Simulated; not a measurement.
Records of electronic-structure calculations.

### Lattice dynamics of BN (Fmm2)

The structure is orthorhombic, space group Fmm2 (No. 42). The conventional cell has a = 2.490 Å, b = 6.556 Å, c = 4.306 Å, α = 90.00°, β = 90.00°, γ = 90.00°. Nearest to B lie 3 N at 1.44 Å. N has 3 B at 1.44 Å nearest. Farther neighbours and most contacts between anions are not listed.

```
B N
1.0
     0.00000    3.27810    2.15279
     1.24482    0.00000    2.15279
     1.24482    3.27810    0.00000
B N
1 1
Direct
  0.00013 0.00013 0.99987
  0.66657 0.66657 0.33343
```

| Property | Result |
| --- | --- |
| method | DFT LDA, scalar-relativistic, plane waves, PAW; PAW set soft_1 |
| program | unnamed code |
| settings of one run | cutoff 420 eV, 12×12×12 k-mesh, 4×4×4 q-mesh, fixed occupations, PAW set soft 1 |
| cost | 5 runs, 6.2 min in all on 4 threads of Arm Neoverse V1, shared host (the runs of this entry) |
| notes | The program’s warnings: image ties in doubt, phonon interpolation lacks quadrupole term and rigid motions above zero. The program warns that the interpolation holds no quadrupole term, so branches close to Γ can be off in this crystal. The PAW files were made for PBE and serve the other functionals too. With the macroscopic field of the longitudinal modes the top of the zone-centre spectrum lies at 1616 cm⁻¹, against 1389 cm⁻¹ without it. These are harmonic frequencies at zero temperature: anharmonic shifts, linewidths and thermal expansion are left out. |
| space group after relaxation (within 0.01 Å) | Fmm2 |
| volume per atom | 8.78 Å³ |
| gap on the k-mesh | 3.40 eV |
| highest optical mode at the zone centre (no LO-TO term) | 1389 cm⁻¹ |
| top of the zone-centre spectrum with the field | 1616 cm⁻¹ |
| lowest optical zone-centre mode | 764 cm⁻¹ |
| mean high-frequency dielectric constant | 4.18 |
| mean static dielectric constant | 5.46 |
| largest Born charge (third of the trace) | 2.04 e |
| lowest mode on the q mesh (acoustic modes at Γ apart) | -40.2 cm⁻¹ |
| highest frequency on the path or at a solved wavevector | 1616 cm⁻¹ |
| imaginary modes on the 4×4×4 q mesh | yes |

Modes are clearly imaginary (beyond 10i cm⁻¹) at 2 of the 18 irreducible wavevectors, most at q = (-0.5, 0, -0.5) (40.2i cm⁻¹), so this structure is not a minimum of the energy. Without the field, the optical modes at Γ span 764 to 1389 cm⁻¹.

[Logs are printed without paths, hosts, clocks, repeated set-up lines and the standing remarks that a program may print on its own settings, such as how far it seeks lower states.]

[Hosts, paths, dates, database ids (printed as entryN), source tags and the programs' standing remarks are cut or masked in the printed files.]
